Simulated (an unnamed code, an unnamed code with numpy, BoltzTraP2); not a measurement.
# SiC (Moissanite 3C): deformation potentials from strained cells, part 2 of 2

What does a small strain do to the gap and valleys of SiC (Moissanite 3C)?

unnamed code; DFT LDA, scalar-relativistic, plane waves, PAW.

So far. Step 7 (Strained cell: along z, -0.5 %): The run ends at a pressure of -3.35 GPa.

## Step 9: Strained cell: shear along [111], -0.5 %

The opposite sign, so that central differences cancel the even orders.

The cell differs from the one that the last finished run ended in (a 3.097 → 3.066 Å, b 3.097 → 3.066 Å, c 3.097 → 3.066 Å, α 59.3 → 60.7°, β 59.3 → 60.7°, γ 59.3 → 60.7°).

File input.yaml:

```yaml
crystal:
  lattice:
    - [-0.02179, 2.168105, 2.168105]
    - [2.168105, -0.02179, 2.168105]
    - [2.168105, 2.168105, -0.02179]
  atoms:
    - { symbol: Si, position: [0.0, 0.0, 0.0] }
    - { symbol: C, position: [0.75, 0.75, 0.75] }
kpoints:
  mp_grid: { grid: [8, 8, 8] }
hamiltonian:
  xc: lda
scf:
  occupations: { method: gaussian, width: 0.01 }
  n_extra_bands: 8
output:
  forces: true
  stress: true
  eigenvalues: true
  eigenstates:
    kpoints: [[0.0, 0.5, 0.5], [0.5, 0.0, 0.5], [0.5, 0.5, 0.0], [0.0, 0.0, 0.0]]
  write_potential: true
  volumetric_format: npy
relax:
  adjacent_minimum: "off"
  f_tol: 0.002
  max_steps: 30
```

Command:

```sh
$ dft run input.yaml --threads 4 --pin off --max-ram 9216MiB --backend cpu --events-out ev --progress --plain --runs-dir out
```

Numbers of over 12 decimals in the logs are rounded to 6 here.

The program printed:

```text
[...]
Crystal: 2 atoms, lattice volume = 20.690 Å³
Basis set: ecut = 420 eV, 411 PW (Γ)
Bands: 12, of which v1, the nominal top of the filled ones, is band 4 counted from 1 (3 counted from 0)
Symmetry: 6 space group operations
[...]
k-points: 65 of 512 (time reversal used)
[...]
k-point 64: bands = [-2.3459, 0.7407, 8.0939, 8.0939, 14.4150, 16.2494, 16.2494, 19.0890, ... 4 higher]
--- Relaxed structure (4 steps of the walk, 4 accepted, 0 SCFs on fresh bases) ---
  F+E_penalty+E_count = -852.18906063 eV   max|allowed force component| = 6.152e-4 eV/Å
  atoms:
    - { symbol: Si, position: [0.000483417, 0.000483417, 0.000483417] }
    - { symbol: C, position: [0.749517, 0.749517, 0.749517] }
[key lines of the parts left out:]
SCF converged after 3 iterations
Free energy (F): -852.189061 eV
Fermi energy:    9.948477 eV
P = ⅓ Tr σ = -4.3784 GPa (-43.784 kbar)
```

It took 2.1 s on 4 threads of Arm Neoverse V1, shared host; peak memory 0.29 GiB; 7.3 s of CPU time.

From the run's Fermi level; bands 1 to 4 are filled. Levels at the listed points:

```
 k1   k2   k3  band 2 (eV)  band 3 (eV)  band 4 (eV)  band 5 (eV)  band 6 (eV)  band 7 (eV)
  0  0.5  0.5        -8.52       -3.983       -3.805       0.6082        3.496        13.07
0.5    0  0.5        -8.52       -3.983       -3.805       0.6082        3.496        13.07
0.5  0.5    0        -8.52       -3.983       -3.805       0.6082        3.496        13.07
  0    0    0      -0.7488      -0.7488      -0.6081        5.504        6.392        6.392
```

The relaxation ends 0.3 meV an atom lower, with a largest force component of 6.1e-4 eV/Å.

## Step 10: Deformation potentials

Levels of different cells share no zero. Differences between bands need none; single edges are taken against the potential at the nuclei.

This step: DFT LDA, scalar-relativistic, plane waves, PAW (unnamed code with numpy post-processing).

Numbers from this step:

```
bulk modulus                            : 212.3 GPa
conduction volume potential             : 4.323 eV, from the electrostatic potential at the nuclei
valence volume potential                : 3.508 eV, from the electrostatic potential at the nuclei
C11                                     : 385.5 GPa
C12                                     : 125.6 GPa
C44                                     : 243.6 GPa
shear deformation potential b           : -2.257 eV (Bir-Pikus, valence band at Γ)
shear deformation potential d           : -5.476 eV (Bir-Pikus, valence band at Γ)
Ξu of the X valleys                     : 9.192 eV, Herring-Vogt Xi_u of that conduction valley
effective acoustic potentials           : 7.3, 7.78 eV, electrons and holes, as the scattering model takes them: the volume part, with a shear part where a uniaxial potential or b and d were obtained; below cubic symmetry the r.m.s. over the strain directions that were run, each counted once
volume deformation potential of the gap : 0.815 eV, dE_gap/dlnV
pressure coefficient of the gap         : -3.8 meV/GPa
```

Central differences at +-0.005; hydro per unit volume strain; trig: xy = yz = xz; mean over a degenerate set; potential at the nuclei: smooth potential under a Gaussian of 0.2 Å, mean over atoms; neither reference gives absolute potentials. Deformation, by row:

```
strain        band  point  kx (Å⁻¹)  ky (Å⁻¹)  kz (Å⁻¹)  dE/d(strain), from the electrostatic potential at the nuclei (eV)  the same from the deepest semicore band (eV)  lowest branch less the mean (eV)  highest branch less the mean (eV)
 hydro  conduction      X    -1.442         0         0                                                              4.323                                             -                                 -                                  -
 hydro     valence      Γ         0         0         0                                                              3.508                                             -                                 0                                  0
    zz  conduction      X    -1.442         0         0                                                              1.261                                             -                                 -                                  -
    zz  conduction      X         0         0    -1.442                                                              10.45                                             -                                 -                                  -
    zz     valence      Γ         0         0         0                                                              3.512                                             -                            -4.513                              2.257
  trig  conduction      X    -1.442         0         0                                                              0.024                                             -                                 -                                  -
  trig     valence      Γ         0         0         0                                                              0.002                                             -                            -18.97                              9.484
```

One per cent more volume, by uniform scaling, moves the gap of 1.32 eV by +8 meV.

## Step 11: Summary of results

| Property | Result |
| --- | --- |
| bulk modulus | 212.3 GPa |
| conduction volume potential | 4.323 eV, from the electrostatic potential at the nuclei |
| valence volume potential | 3.508 eV, from the electrostatic potential at the nuclei |
| C11 | 385.5 GPa |
| C12 | 125.6 GPa |
| C44 | 243.6 GPa |
| shear deformation potential b | -2.257 eV (Bir-Pikus, valence band at Γ) |
| shear deformation potential d | -5.476 eV (Bir-Pikus, valence band at Γ) |
| Ξu of the X valleys | 9.192 eV, Herring-Vogt Xi_u of that conduction valley |
| effective acoustic potentials | 7.3, 7.78 eV, electrons and holes, as the scattering model takes them: the volume part, with a shear part where a uniaxial potential or b and d were obtained; below cubic symmetry the r.m.s. over the strain directions that were run, each counted once |
| volume deformation potential of the gap | 0.815 eV, dE_gap/dlnV |
| pressure coefficient of the gap | -3.8 meV/GPa |

The gap changes by 0.81 eV per unit of uniform volume strain, and by -4 meV per GPa of hydrostatic pressure. Uniform shrinking of the cell narrows the gap. A stretch along a cube axis splits the equivalent conduction valleys, which repopulates them and changes the conductivity mass. Differences between bands need no reference. Shifts of a single edge depend on the reference, and the one used here is not absolute. The cell is held at the given size, where this functional leaves a pressure of -4.4 GPa; gaps, masses and elastic constants belong to that cell. Without spin–orbit coupling the valence top is threefold; the coupling would split off one band and change the heavy-hole masses.

Calculation against experiment:

| quantity | measured | LDA |
| --- | --- | --- |
| band gap (least gap) (eV) | 2.4 | 1.32 (-1.08 eV) |

Measured values from pmc:7200658 (2020).

Verdict: The band gap is off by -1.08 eV: a clear miss. Local and semilocal functionals usually give gaps below the measured ones. Zero-point and thermal motion shift the measured gap. No cell relaxation is part of this session.

[Launcher and loader lines and one remark on files are left out of these logs.]

[Logs are printed without paths, hosts, clocks, repeated set-up lines and the standing remarks that a program may print on its own settings, such as how far it seeks lower states.]

[Hosts, paths, dates, database ids (printed as entryN), source tags and the programs' standing remarks are cut or masked in the printed files.]
